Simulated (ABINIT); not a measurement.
## A GW run on WSe2 (P6_3/mmc) in ABINIT, with inputs changed

Aim: change inputs of a GW run on WSe2 (P6_3/mmc) and see what moves.

Calculated with ABINIT 10.8.3; PBE and many-body steps on it, plane waves.

The database entry behind the starting cell differs from later determinations by our own check (a about 0.2 % long), so it need not match the best structure at ambient conditions.

## 1. The starting structure

Symmetry: P6_3/mmc, No. 194, hexagonal system. Conventional cell: a = 3.290 Å, b = 3.290 Å, c = 12.970 Å, α = 90.00°, β = 90.00°, γ = 120.00°. W has 6 Se at 2.53 Å nearest. Se has 3 W at 2.53 Å nearest. Farther neighbours and most contacts between anions are not listed.

The cell and positions come from the Crystallography Open Database and are kept as given unless a step says otherwise. Spin-orbit coupling is left out unless a step names it.

## 2. Screening, 3×3×1 mesh, 190 bands, screening to 122.5 eV

This step: ABINIT 10.8.3; RPA screening on PBE, plane waves, norm-conserving pseudopotentials.

The RPA dielectric matrix is built and inverted for each q.

run.abi

```
acell 3*1.0 Angstrom
rprim 
  3.290000000028 -0.000000000007 0.000000000000
  -1.645000000008 2.849223578479 0.000000000000
  0.000000000000 0.000000000000 12.970000000000
ntypat 2
znucl 74 34
natom 6
typat 1 1 2 2 2 2
xred 
  0.333333333333 0.666666666667 0.250000000000
  0.666666666667 0.333333333333 0.750000000000
  0.333333333333 0.666666666667 0.621000000000
  0.666666666667 0.333333333333 0.121000000000
  0.333333333333 0.666666666667 0.879000000000
  0.666666666667 0.333333333333 0.379000000000
pp_dirpath "pseudos"
pseudos "W.upf, Se.upf"
ecut 58
ngkpt 3 3 1
nshiftk 1
shiftk 0 0 0
kptopt 1
chksymbreak 0
istwfk *1
occopt 1
irdwfk 1
optdriver 3
nband 190
ecuteps 4.5
inclvkb 2
awtr 1
symchi 1
indata_prefix "in"
outdata_prefix "out"
tmpdata_prefix "tmp"
```

Launch:

```
> OMP_NUM_THREADS=1 mpirun -n 4 abinit run.abi > log
```

What it wrote:

```text
.Version 10.8.3 of ABINIT. v10.8.2 released Aug 2026.

 Symmetries : space group P6_3/m m c (#194); Bravais hP (primitive hexag.)
[... echo of the input left out ...]
== DATASET  1 ==================================================================
-   mpi_nproc: 4, omp_nthreads: 1 (-1 if OMP is not activated)

--- !DatasetInfo
iteration_state: {dtset: 1, }
dimensions: {natom: 6, nkpt: 3, mband: 190, nsppol: 1, nspinor: 1, nspden: 1, mpw: 17365, }
cutoff_energies: {ecut:  58.0, pawecutdg:  -1.0, }
electrons: {nelect:   1.24000000E+02, charge:   0.00000000E+00, occopt:   1.00000000E+00, tsmear:   1.00000000E-02, }

 SCREENING: Calculation of the susceptibility and dielectric matrices

 Based on a program developped by R.W. Godby, V. Olevano, G. Onida, and L. Reining.
 Incorporated in ABINIT by V. Olevano, G.-M. Rignanese, and M. Torrent.
.Using double precision arithmetic ; gwpc =  8

[... cell and pseudopotentials left out ...]
--------------------------------------------------------------------------------

 ==== K-mesh for the wavefunctions ====
 Number of points in the irreducible wedge :     3
[... list of points left out ...]
 Together with 24 symmetry operations and time-reversal symmetry
 yields     9 points in the full Brillouin Zone.

 ==== Q-mesh for the screening function ====
 Number of points in the irreducible wedge :     3
[... list of points left out ...]
 Together with 24 symmetry operations and time-reversal symmetry
 yields     9 points in the full Brillouin Zone.

 setmesh: FFT mesh size selected  =    24x   24x  108
          total number of points  =        62208

 vcoul_init : cutoff-mode = AUXILIARY_FUNCTION
 q-points for optical limit:   1
     1)      0.000010    0.000020    0.000030

- screening: taking advantage of time-reversal symmetry
- Maximum band index for partially occupied states nbvw = 62
- Remaining bands to be divided among processors   nbcw = 128
- Number of bands treated by each node ~32

 Number of electrons calculated from density =  124.0000; Expected =  124.0000
 average of density, n =  0.151134
 r_s =    1.1646
 omega_plasma =   37.5005 [eV]

 calculating chi0 at frequencies [eV] :
  1    0.000000E+00    0.000000E+00
  2    0.000000E+00    3.750049E+01

--------------------------------------------------------------------------------
  q-point number  1        q = ( 0.000000, 0.000000, 0.000000) [r.l.u.]
--------------------------------------------------------------------------------
[... chi0 elements left out ...]
 For q-point:  0.000010 0.000020 0.000030
  dielectric constant =  18.8131
  dielectric constant without local fields =  21.0159

  Average fulfillment of the sum rule on Im[epsilon] for q-point    1 :     41.87  [%]
[... wings left out ...]
  q-point number  2        q = ( 0.333333, 0.000000, 0.000000) [r.l.u.]
--------------------------------------------------------------------------------
[... chi0 elements left out ...]
  Average fulfillment of the sum rule on Im[epsilon] for q-point    2 :     39.81  [%]

 [... 1 further q-points ...]
```

Run time: 3.4 min. Hardware: 4 MPI ranks of Intel Xeon Platinum 8175M at 2.50GHz (Skylake/Cascade Lake), shared host; peak memory 2.6 GiB; 14 min of CPU time.

This step gave:

```
ε∞ with local fields, on this mesh, along the program's q direction : 18.81
the same without local fields                                       : 21.02
plasma frequency                                                    : 37.50 eV
plane waves in the screening matrix                                 : 341
```

Local fields lower ε∞ by 10 %. On a Γ-centred mesh this coarse the value itself is usually too large, while a short band sum pulls it down.

## 3. Base

The self-energy is evaluated for the states that the input lists, and the levels follow from it, in one-shot runs by the linearised quasiparticle equation.

This step: G0W0 on PBE, plane waves, norm-conserving pseudopotentials.

run.abi: that of step 2 with these lines changed.

```diff
@@ -27,8 +27,17 @@
 irdwfk 1
-optdriver 3
+optdriver 4
 nband 190
+gwcalctyp 0
+ecutsigx 58
+symsigma 1
+nkptgw 2
+kptgw 
+  0.0000000000 0.0000000000 0.0000000000
+  0.3333333333 0.3333333333 0.0000000000
+bdgw 
+  61 64
+  61 64
 ecuteps 4.5
-inclvkb 2
-awtr 1
-symchi 1
+irdscr 1
+ppmodel 1
 indata_prefix "in"
```

What it wrote:

```text
.Version 10.8.3 of ABINIT. v10.8.2 released Aug 2026.

 Symmetries : space group P6_3/m m c (#194); Bravais hP (primitive hexag.)
[... echo of the input left out ...]
== DATASET  1 ==================================================================
-   mpi_nproc: 4, omp_nthreads: 1 (-1 if OMP is not activated)

--- !DatasetInfo
iteration_state: {dtset: 1, }
dimensions: {natom: 6, nkpt: 3, mband: 190, nsppol: 1, nspinor: 1, nspden: 1, mpw: 17365, }
cutoff_energies: {ecut:  58.0, pawecutdg:  -1.0, }
electrons: {nelect:   1.24000000E+02, charge:   0.00000000E+00, occopt:   1.00000000E+00, tsmear:   1.00000000E-02, }

 SIGMA: Calculation of the GW corrections

 Based on a program developped by R.W. Godby, V. Olevano, G. Onida, and L. Reining.
 Incorporated in ABINIT by V. Olevano, G.-M. Rignanese, and M. Torrent.
.Using double precision arithmetic ; gwpc =  8

[... cell and pseudopotentials left out ...]
--------------------------------------------------------------------------------

 ==== K-mesh for the wavefunctions ====
 Number of points in the irreducible wedge :     3
[... list of points left out ...]
 Together with 24 symmetry operations and time-reversal symmetry
 yields     9 points in the full Brillouin Zone.

 ==== Q-mesh for screening function ====
 Number of points in the irreducible wedge :     3
[... list of points left out ...]
 Together with 24 symmetry operations and time-reversal symmetry
 yields     9 points in the full Brillouin Zone.

 vcoul_init : cutoff-mode = AUXILIARY_FUNCTION
 q-points for optical limit:   1
     1)      0.000010    0.000020    0.000030
 setmesh: FFT mesh size selected  =    40x   40x  180
          total number of points  =       288000

 Number of electrons calculated from density =  124.0000; Expected =  124.0000
 average of density, n =  0.151134
 r_s =    1.1646
 omega_plasma =   37.5005 [eV]

 === KS Band Gaps ===
  >>>> For spin  1
   Minimum direct gap =   1.5238 [eV], located at k-point      :   0.3333  0.3333  0.0000
   Fundamental gap    =   1.3302 [eV], Top of valence bands at :   0.0000  0.0000  0.0000
                                       Bottom of conduction at :   0.3333  0.3333  0.0000
 SIGMA fundamental parameters:
 PLASMON POLE MODEL  1
 number of plane-waves for SigmaX                17365
 number of plane-waves for SigmaC and W            341
 number of plane-waves for wavefunctions         17365
 number of bands                                   190
 number of independent spin polarizations            1
 number of spinorial components                      1
 number of k-points in IBZ                           3
 number of q-points in IBZ                           3
 number of symmetry operations                      24
 number of k-points in BZ                            9
 number of q-points in BZ                            9
 number of frequencies for dSigma/dE                 9
 frequency step for dSigma/dE [eV]                0.25
 number of omega for Sigma on real axis              0
 max omega for Sigma on real axis  [eV]           0.00
 zcut for avoiding poles [eV]                     0.10

 EPSILON^-1 parameters (SCR file):
 dimension of the eps^-1 matrix on file            341
 dimension of the eps^-1 matrix used               341
 number of plane-waves for wavefunctions         17365
 number of bands                                   190
 number of q-points in IBZ                           3
 number of frequencies                               2
 number of real frequencies                          1
 number of imag frequencies                          1

 matrix elements of self-energy operator (all in [eV])

 Perturbative Calculation

--- !SelfEnergy_ee
iteration_state: {dtset: 1, }
kpoint     : [   0.000,    0.000,    0.000, ]
spin       : 1
KS_gap     :    2.641
QP_gap     :    3.116
Delta_QP_KS:    0.476
data: !SigmaeeData |
     Band     E0 <VxcDFT>   SigX SigC(E0)      Z dSigC/dE  Sig(E)    E-E0       E
       61   8.758 -14.826 -17.379   2.327   0.803  -0.245 -15.008  -0.182   8.576
       62   9.827 -16.046 -16.694   1.013   0.795  -0.258 -15.756   0.289  10.117
       63  12.468 -15.994 -11.310  -3.729   0.801  -0.249 -15.229   0.765  13.233
       64  12.468 -15.994 -11.310  -3.729   0.801  -0.249 -15.229   0.765  13.233

--- !SelfEnergy_ee
iteration_state: {dtset: 1, }
kpoint     : [   0.333,    0.333,    0.000, ]
spin       : 1
KS_gap     :    1.524
QP_gap     :    2.140
Delta_QP_KS:    0.617
data: !SigmaeeData |
     Band     E0 <VxcDFT>   SigX SigC(E0)      Z dSigC/dE  Sig(E)    E-E0       E
       61   9.388 -14.952 -16.073   1.306   0.795  -0.258 -14.805   0.147   9.535
       62   9.634 -15.594 -16.603   1.287   0.794  -0.259 -15.373   0.221   9.855
       63  11.158 -16.260 -11.196  -4.005   0.791  -0.265 -15.422   0.838  11.995
       64  11.158 -16.260 -11.196  -4.005   0.791  -0.265 -15.422   0.838  11.995

== END DATASET(S) ==============================================================
================================================================================

 -outvars: echo values of variables after computation  --------
           etotal      0.0000000000E+00
            nband         190
             nkpt           3
          spgroup         194
 [... the other variables as echoed above ...]

 Calculation completed.
```

It took 31 s on 4 MPI ranks; peak memory 2 GiB.

Numbers from this step:

- G0W0 gap on the points computed: 1.878 eV
- starting gap on the mesh: 1.330 eV
- k of the valence top: 0, 0, 0
- k of the conduction bottom: 0.3333, 0.3333, 0
- Z at the valence top: 0.795
- Z at the conduction bottom: 0.791
- least direct G0W0 gap on the computed points: 2.140 eV

The gap on the mesh goes from 1.33 eV to 1.88 eV, a correction of +0.55 eV.

## 4. Coulomb singularity

run.abi: that of step 3 with these lines changed.

```diff
@@ -42,2 +42,3 @@
 ppmodel 1
+gw_icutcoul 0
 indata_prefix "in"
```

What it wrote:

```text
.Version 10.8.3 of ABINIT. v10.8.2 released Aug 2026.

 Symmetries : space group P6_3/m m c (#194); Bravais hP (primitive hexag.)
[... echo of the input left out ...]
== DATASET  1 ==================================================================
-   mpi_nproc: 4, omp_nthreads: 1 (-1 if OMP is not activated)

--- !DatasetInfo
iteration_state: {dtset: 1, }
dimensions: {natom: 6, nkpt: 3, mband: 190, nsppol: 1, nspinor: 1, nspden: 1, mpw: 17365, }
cutoff_energies: {ecut:  58.0, pawecutdg:  -1.0, }
electrons: {nelect:   1.24000000E+02, charge:   0.00000000E+00, occopt:   1.00000000E+00, tsmear:   1.00000000E-02, }

 SIGMA: Calculation of the GW corrections

 Based on a program developped by R.W. Godby, V. Olevano, G. Onida, and L. Reining.
 Incorporated in ABINIT by V. Olevano, G.-M. Rignanese, and M. Torrent.
.Using double precision arithmetic ; gwpc =  8

[... cell and pseudopotentials left out ...]
--------------------------------------------------------------------------------

 ==== K-mesh for the wavefunctions ====
 Number of points in the irreducible wedge :     3
[... list of points left out ...]
 Together with 24 symmetry operations and time-reversal symmetry
 yields     9 points in the full Brillouin Zone.

 ==== Q-mesh for screening function ====
 Number of points in the irreducible wedge :     3
[... list of points left out ...]
 Together with 24 symmetry operations and time-reversal symmetry
 yields     9 points in the full Brillouin Zone.

 === Spherical cutoff ===

  Cutoff radius .........    12.0801 [Bohr]
  Volume of the sphere ..    7384.17 [Bohr^3]
 q-points for optical limit:   1
     1)      0.000010    0.000020    0.000030
 setmesh: FFT mesh size selected  =    40x   40x  180
          total number of points  =       288000

[...]
number of omega for Sigma on real axis              0
 max omega for Sigma on real axis  [eV]           0.00
 zcut for avoiding poles [eV]                     0.10

 EPSILON^-1 parameters (SCR file):
 dimension of the eps^-1 matrix on file            341
 dimension of the eps^-1 matrix used               341
 number of plane-waves for wavefunctions         17365
 number of bands                                   190
 number of q-points in IBZ                           3
 number of frequencies                               2
 number of real frequencies                          1
 number of imag frequencies                          1

 matrix elements of self-energy operator (all in [eV])

 Perturbative Calculation

--- !SelfEnergy_ee
iteration_state: {dtset: 1, }
kpoint     : [   0.000,    0.000,    0.000, ]
spin       : 1
KS_gap     :    2.641
QP_gap     :    3.202
Delta_QP_KS:    0.562
data: !SigmaeeData |
     Band     E0 <VxcDFT>   SigX SigC(E0)      Z dSigC/dE  Sig(E)    E-E0       E
       61   8.758 -14.826 -17.203   2.155   0.810  -0.235 -15.006  -0.180   8.578
       62   9.827 -16.046 -16.602   0.950   0.803  -0.246 -15.730   0.316  10.143
       63  12.468 -15.994 -11.246  -3.660   0.807  -0.239 -15.116   0.878  13.346
[...]
--- !SelfEnergy_ee
iteration_state: {dtset: 1, }
kpoint     : [   0.333,    0.333,    0.000, ]
spin       : 1
KS_gap     :    1.524
QP_gap     :    2.307
Delta_QP_KS:    0.783
data: !SigmaeeData |
     Band     E0 <VxcDFT>   SigX SigC(E0)      Z dSigC/dE  Sig(E)    E-E0       E
[...]
63  11.158 -16.260 -10.937  -4.064   0.796  -0.256 -15.257   1.003  12.161
       64  11.158 -16.260 -10.937  -4.064   0.796  -0.256 -15.257   1.003  12.161

== END DATASET(S) ==============================================================
================================================================================

 -outvars: echo values of variables after computation  --------
           etotal      0.0000000000E+00
            nband         190
             nkpt           3
          spgroup         194
 [... the other variables as echoed above ...]

 Calculation completed.
```

Wall time 32 s (4 MPI ranks); peak memory 2 GiB; 2.1 min of CPU time.

This step gave:

- G0W0 gap on the points computed: 2.018 eV
- starting gap on the mesh: 1.330 eV
- k of the valence top: 0, 0, 0
- k of the conduction bottom: 0.3333, 0.3333, 0
- Z at the valence top: 0.803
- Z at the conduction bottom: 0.796
- least direct G0W0 gap on the computed points: 2.307 eV

Against G0W0 in ABINIT (3×3×1 mesh, 190 bands, screening to 122.5 eV, Godby-Needs plasmon pole), the gap moves by +0.140 eV.

## 5. The runs together

Times are wall times on 4 MPI ranks of Intel Xeon Platinum 8175M at 2.50GHz (Skylake/Cascade Lake), shared host, good to a factor of about two. A run's time includes the screening step that it read.

```
                run   mesh  bands  screening cutoff (eV)  DFT gap (eV)  gap on the mesh (eV)  direct (eV)  ε∞ used     time
               base  3×3×1    190                  122.5         1.330                 1.878        2.140    18.81  3.9 min
Coulomb singularity  3×3×1    190                  122.5         1.330                 2.018        2.307    18.81    4 min
```

## 6. Summary of results

```yaml
base: 1.878 eV
coulomb_singularity: 2.018 eV
known_limits: not at the basis limit; no spin-orbit coupling; coarse k mesh
```

**Reading.** Coulomb singularity: +0.140 eV against base (keys changed: gw_icutcoul). Bands and cutoff are finite, so the gap is not at the basis limit. The miss can reach some tenths of an eV and take either sign; the mesh is an error of its own. In the G0W0 runs levels were corrected at 2 k points alone, so a gap called «on the mesh» is the least over those, and an edge elsewhere would be missed. The 3×3×1 mesh is coarse for this cell, which bears on the long-range parts of exchange and screening. The many-body steps are scalar-relativistic: spin-orbit coupling is not in them.

[Paths, hosts, dates, memory and timing lines, banners, echoed tables and standing remarks are left out of the program output.]

[Logs are printed without paths, hosts, clocks, repeated set-up lines and the standing remarks that a program may print on its own settings, such as how far it seeks lower states.]

[Runs of the session that timed out or met a known fault of the program may be left out.]

[Hosts, paths, dates, database ids (printed as entryN), source tags and the programs' standing remarks are cut or masked in the printed files.]

[G0W0 gaps are taken among the corrected bands and points alone; a level outside them can change the order at an edge.]

[Where the unnamed code stands beside ABINIT at settings called matched, ABINIT's density can come from a denser mesh and the files from another edition; pairs whose starting gaps differed by over 0.03 eV were left out, so agreement reads better than it is.]
